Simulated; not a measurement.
# SiC (F-43m): P_C, q = +1, part 2 of 2

How does the lattice of SiC (F-43m) respond to P_C at charge +1, and which states lie at the filling edge? The model is a cell of 54 host atoms with 1 C taken out and 1 P put in.

Plane-wave PAW DFT, r2SCAN; relaxation and single points of a defect supercell at fixed charge in a uniform background.

So far: The structure; Relaxing the atoms, r2SCAN.

## (3) Single point

Level of this step: plane-wave PAW DFT, r2SCAN; single point of a charged defect supercell on the structure relaxed with r2SCAN; PAW set soft_1.

This run also reports how far each state near the gap is spread.

Input file qp1.point/input.yaml:

```yaml
crystal:
  checkpoint: "../qp1.relax.run"
  host: checkpoint
total_charge: 1
basis:
  ecutwfc: 500
  xc_grid: 2
hamiltonian:
  xc: r2scan
  pseudopotentials: { kind: paw, paw: { folder: soft_1 } }
kpoints:
  mp_grid: { grid: [2, 2, 2], shift: [0.5, 0.5, 0.5] }
scf:
  occupations: { method: fixed }
  max_iter: 60
output:
  forces: true
  eigenvalues: true
  charged_corrections:
    epsilon: 7.06
    static_epsilon: 10.43
    defect_position: [0.416667, 0.416667, 0.416667]
  eigenstates: { localisation: true }
  populations: true
  band_densities: [{ bands: [v1, v1] }, { bands: [c1, c1] }]
  write_density: true
  write_potential: true
  volumetric_format: npy
checkpoint:
  read: "../qp1.relax.run"
  write: "../qp1.point.run"
  compress: false
  write_wavefunctions: false
  write_every: 100000
```

The run is started by

```sh
$ dft run input.yaml --threads 4 --pin off --max-ram 7536MiB --backend cpu --events-out ev --progress --plain --runs-dir out
```

Numbers of over 12 decimals in the logs are rounded to 6 here.

The program printed:

```text
[...]
Warning: at least one further symmetry operation maps every atom of the structure, as the run holds it, onto an atom to within 3.61e-5 (fractional), and is not used: no operation is sought that the atoms, as the run holds them, miss by more than 2.00e-5, [...]
crystal.checkpoint: the structure is that of <dir>, a `relax` run, at its step 5: its result, under r2scan at a charge of 1 e; 54 atoms read, 0 with a starting moment; crystal.structure_sha256 for this input is
[...]
Crystal: 54 atoms, lattice volume = 558.142 Å³
Basis set: ecut = 500 eV, 14163 PW (Γ), exchange–correlation on 144×144×144 points (8 copies of the dense FFT grid, shifted against one another)
Bands: 162, of which v1, the nominal top of the filled ones, is band 108 counted from 1 (107 counted from 0)
Symmetry: 1 space group operations
[...]
k-points: 4 of 8 (time reversal used)
[...]
SCF iter   1: F=—  HF=-24582.311987 eV  |F-HF|=—  |Δ(HF+E_count)|=         —  Δρ=2.63e-6  dr2=2.99e-8  dr2_τ=6.25e-10  ethr=4.38e-11  ⟨swp⟩=3.0  Hψ=1523  notcnv=0
[...]
SCF iter   2: F=-24582.311987 eV  HF=-24582.311987 eV  |F-HF|=6.49e-9  |Δ(HF+E_count)|=   1.12e-8  Δρ=1.67e-6  dr2=1.21e-8  dr2_τ=2.02e-10  ethr=1.39e-11  ⟨swp⟩=8.0  Hψ=3343  notcnv=0
SCF 1 converged in 2 iterations: F = -24582.311987 eV  dr2 = 1.21e-8
[...]
SCF converged after 2 iterations
Free energy (F): -24582.311987 eV
[...]
Internal energy: -24582.311987 eV  (E = F + TS)
E sigma→0 (E₀):  -24582.311987 eV
Fermi energy:    9.486119 eV
[...]
--- Forces (eV/Å), atoms counted from 1 ---
  atom   1  Si     0.00135196     0.00112361     0.00134881
  atom   2  C     -0.00193214    -0.00038376    -0.00152909
  [... 19 atoms left out ...]
  atom  22  C     -0.00104788    -0.00064359    -0.00201373
  [... 3 atoms left out ...]
  atom  26  C     -0.00175905    -0.00276627    -0.00166609
  atom  27  Si    -0.00353947    -0.00423192    -0.00279870
  atom  28  P      0.00333898     0.00259526     0.00260811
  atom  29  Si    -0.00090932    -0.00057210    -0.00081295
  [... 2 atoms left out ...]
  atom  32  C      0.00119958    -0.00075810     0.00137373
  atom  33  Si    -0.00028832    -0.00021326    -0.00116560
  [... 6 atoms left out ...]
  atom  40  C      0.00035114     0.00049597     0.00008575
  [... 3 atoms left out ...]
  atom  44  C     -0.00179877     0.00054037     0.00095093
  atom  45  Si     0.00003143    -0.00116623    -0.00145508
  [... 9 atoms left out ...]
  max |Σ_I F_I| component: 2.41e-3 eV/Å
--- Charged-cell corrections in eV (Makov–Payne, q = +1.000 e, ε = 7.060 of the electrons, 10.430 with the ions) ---
[...]
E_corr1          = +0.357746  (monopole, q²α_M/2εL)
  F Makov-Payne    = n/a  (the rows are of the electrons' constant alone; dft place-levels tells what screens the charge)
[...]
--- Band table (eV) ---
[...]
[... further k-points left out ...]
--- Löwdin populations: 54 sites ---
  site symbol       q [e]
     0     Si      2.9353
     1      C      4.9672
  [... 19 atoms left out ...]
    21      C      4.9657
  [... 3 atoms left out ...]
    25      C      4.9657
    26     Si      3.0631
    27      P      5.0342
    28     Si      3.0630
  [... 2 atoms left out ...]
    31      C      4.9666
    32     Si      3.0630
  [... 6 atoms left out ...]
    39      C      4.9666
  [... 3 atoms left out ...]
    43      C      4.9666
    44     Si      3.0630
  [... 9 atoms left out ...]
  spilling = 0.010298 (of n_electrons = 216.000000)
--- Band densities, each state counted as filled ---
  window                                       electrons  max residual (eV)  cut levels
  bands: [v1, v1]                               2.000000             3.4e-9           1
  bands: [c1, c1]                               2.000000             2.2e-5           0
```

The job ended after 12 s (4 threads of Intel Xeon 6975P-C (Granite Rapids), shared host; peak memory 2.4 GiB; 41 s of CPU time).

States next to the filling edge at the first k-point, on the run's own zero (eigenstates.tsv). The participation number counts the atoms that a state is spread over, of 54; bands count from 0.

```csv
spin,band,energy (eV),occupation,participation,largest share on,share
both,102,8.720,2.00,32.9,C50,0.08
both,103,8.838,2.00,34.4,P28,0.07
both,104,8.984,2.00,34.2,P28,0.07
both,105,8.984,2.00,34.2,P28,0.07
both,106,9.486,2.00,37.5,P28,0.05
both,107,9.486,2.00,37.5,P28,0.05
both,108,12.195,0.00,46.2,Si27,0.05
both,109,12.315,0.00,48.5,Si33,0.04
both,110,12.315,0.00,48.5,Si29,0.04
both,111,13.032,0.00,43.7,P28,0.05
both,112,13.032,0.00,43.7,P28,0.05
```

Under r2SCAN at the first k-point of a 2×2×2 shifted mesh, the highest filled state is spread over 38 of 54 atoms, and the lowest empty one, 2.71 eV above it, is spread over 46 of 54 atoms.

Löwdin populations of the atoms near the centre, and their excess over far atoms of the same element, which can also hold differences between inequivalent host sites (the log counts sites from 0):

```csv
atom,distance from the centre (Å),electrons,excess
P28,0.00,5.034,-
Si45,2.12,3.063,0.130
Si27,2.12,3.063,0.130
Si33,2.13,3.063,0.130
Si29,2.13,3.063,0.130
C26,3.11,4.966,0.002
C44,3.11,4.967,0.003
C22,3.11,4.966,0.002
```

Smooth density of the highest filled band in the ac plane at fractional y = 0.417, through the centre, with atoms of C and P within 0.45 Å of it.

Ten steps, logarithmic in the rise over the least value, from '0' (0.01 × 1e-2 Å⁻³) to '9' (4.74 × 1e-2 Å⁻³), each cell a mean:
```
11245542112455431102577641
53112222443223212331134334
76410013665310014553101146
88620003687530024676310147
99732102589742014687421136
78876421367764202577754214
35898642246886521246886411
13688752124787641124776531
12456532332455531112455431
32123225664222223331122222
54200036786410024553100024
76420036888631025675310035
88642125787543214787542135
78765313564366522688775324
45787531343578752356887532
23577642134688864134677641
11245541113567764112355531
43112222321245543332112223
65310013554111114665200035
77520014676410025787410035
78742103588631025898521025
68875311468754213688765313
35787642246886421347997631
13577652125787531115898741
```
Columns run along a (9.2 Å), rows up along c (9.2 Å). Atoms in or near the plane, at fractional coordinates: C at (0.08, 0.08), C at (0.08, 0.42), C at (0.08, 0.75), C at (0.42, 0.08), P at (0.42, 0.42), C at (0.42, 0.75), C at (0.75, 0.08), C at (0.75, 0.42), C at (0.75, 0.75).

Smooth density of the lowest empty band in the ac plane at fractional y = 0.417, through the centre, with atoms of C and P within 0.45 Å of it.

Ten steps, logarithmic in the rise over the least value, from '_' (0.54 × 1e-3 Å⁻³) to '@' (8.76 × 1e-3 Å⁻³), each cell a mean:
```
@@%%++--++##%%%%%%##**++==++##%%@@@@##==::--++##@@@@
%%##==::==**########==..__--**##%%%%**==....--**##%%
##**----++**********++::..::==******==------====++##
**##**==++**++==++##%%**==::--==++++******++==----==
**%%%%##++++++--++%%@@@@##==..::==**%%%%%%##++--..--
**%%@@@@##==--::**@@@@@@%%**::..::**%%%%@@%%++--::--
**##%%@@%%**++++**%%@@%%##**++**++==##%%%%##++==++**
##****##%%####%%########****##%%%%##++**##**++**%%%%
@@**====**##%%%%%%**++==--++##@@@@@@**--==++++##%%@@
@@##==::==**######**--__::==**%%@@@@##--__--++**%%@@
##**==::--==++**##****++==++++**####**==..::==++**##
####++==------++##%%%%%%##**++====++****++--::::--++
##%%%%##++--..==##%%%%@@@@##++::::++##%%%%**--____==
%%%%@@@@%%++--==##%%**##@@%%++__--**%%@@@@%%**::::++
##@@@@@@%%##**++##@@%%##%%%%**====**%%@@@@@@##++++**
####%%%%##########%%@@%%%%%%##**######%%%%##****####
##++----==++##%%%%##**********##%%%%##========**%%%%
%%++::--++****######++::--==**##%%%%##----==++**##%%
%%**====**####****##**==::--++**####**====******####
##%%**==++****++++##%%**==--==++**##%%##++++**++++**
##@@%%##==++++--++%%@@@@**--::--==##%%@@%%++====::--
##@@@@@@##==--__++%%@@@@%%++------++##%%@@##==----++
%%@@@@@@%%**++==++%%@@%%%%##**##******##%%%%****####
@@%%########%%%%####%%%%######%%@@%%**********##@@@@
```
Columns run along a (9.2 Å), rows up along c (9.2 Å). Atoms in or near the plane, at fractional coordinates: C at (0.08, 0.08), C at (0.08, 0.42), C at (0.08, 0.75), C at (0.42, 0.08), P at (0.42, 0.42), C at (0.42, 0.75), C at (0.75, 0.08), C at (0.75, 0.42), C at (0.75, 0.75).

Electrostatic potential energy in the ac plane at fractional y = 0.417, through the centre, with atoms of C and P within 0.45 Å of it. With pseudopotentials it is smooth inside the atoms' cores, unlike the true potential.

Values in eV, 13 rows by 16 columns, each cell a mean:
```
-13   6  10   8 -10 -17   1  10  10  -3 -18  -5   8  10   4 -16
  0   6  12  12   8   2   4  11  13  11   4   2   9  13  12   7
-19 -26   3   9   9  -5 -30  -8  11  11   5 -25 -17   9  11   9
 -7 -34 -16   2  -7  -2 -25 -29   2  -1   0 -16 -36  -6   2  -2
 -9   5   7   6  -9  -9   5   6   7  -7 -19  -3   4   7   0 -20
 -3   7  12  12   8   2   6  11  12   8  -2  -1   9  12  10   1
 -9  -8  10  12   8 -14 -23  -5  10  12   7 -12  -4  11  12  10
-16 -43 -12   8   7 -12 -37 -34  -3   8   6 -25 -40  -4   6   5
 -5  -5  -3   2  -9  -2  -9 -20  -4   1  -9  -3  -7   0  -3 -18
-10   6  11   7  -6  -8   6   9  10   7  -6  -8   6  11   7  -8
  0   3  11  12   9   3   1  10  13  12   8  -1   5  11  12   9
-18 -38  -6   9   8  -5 -37 -18   8   9   5 -29 -31   3   9   8
 -3 -20 -13   2 -10  -4 -15 -23   1  -6  -7  -6 -26  -6  -2 -10
```
Columns run along a (9.2 Å; values clipped at the 3rd and 97th percentile), rows up along c (9.2 Å). Atoms in or near the plane, at fractional coordinates: C at (0.08, 0.08), C at (0.08, 0.42), C at (0.08, 0.75), C at (0.42, 0.08), P at (0.42, 0.42), C at (0.42, 0.75), C at (0.75, 0.08), C at (0.75, 0.42), C at (0.75, 0.75).

From the caveats of place-levels on the r2SCAN run of this state at a 2×2×2 shifted mesh, each cut to its opening words:

- charge +1: it parts from the run at its places by a charge that spreads by about 2.8 Å along one vector (1.3 Å or more is wide), by its potential at epsilon 7.06, taken [...]

## (4) Summary of results

- charge: +1
- total moment: none, the run has no spin polarisation
- energy gained in the first finished relaxation of this state as set up: 5.19 eV, from the randomly displaced start
- largest displacement from the ideal sites: 0.24 Å
- neighbours of P28: Si 2.12, Si 2.12, Si 2.12, Si 2.12, C 3.11, C 3.11, C 3.11, C 3.11, C 3.11, C 3.11, C 3.11, C 3.11, C 3.11, C 3.11 Å
- move of P28 off its site: 0.00 Å
- highest filled state at the first k-point: spread over 38 of 54 atoms
- lowest empty state at the first k-point: 2.71 eV above it, spread over 46 of 54 atoms

In words: At charge +1 the cell relaxes by 5.19 eV from its start (a figure that depends in part on that start) in its first finished relaxation; after the last one (r2SCAN) atoms stand up to 0.24 Å from the ideal sites; at the first k-point the highest filled state is spread over 38 of 54 atoms and the lowest empty one lies 2.71 eV above it. place-levels (r2SCAN) holds charge +1 at 0 μB, and puts (+1/0) at 1.77 eV (with band filling) (no change of the lowest state) above the valence top, with a gap of 1.71 eV. The energy fell by 5.186 eV from the randomly displaced start; against the sites as typed, Si27 ends farthest off, by 0.24 Å, once the mean shift is taken out. Against a neutral run at the same places, place-levels reads the difference in charge as wide (2.75 Å where it is widest against the cell, wide from 1.31 Å); the carrier so read can be that of either run. Limits: r2SCAN makes the gap too small and tends to spread out bound carriers.

[Logs are printed without paths, hosts, clocks, repeated set-up lines and the standing remarks that a program may print on its own settings, such as how far it seeks lower states.]

[Hosts, paths, dates, database ids (printed as entryN), source tags and the programs' standing remarks are cut or masked in the printed files.]

[A defect's name tells the site on which it was built; relaxed atoms can leave that site.]

[For some hosts the program warned that the k-mesh of the response run may be too coarse for force constants and the static dielectric constant; such warnings are not shown here.]
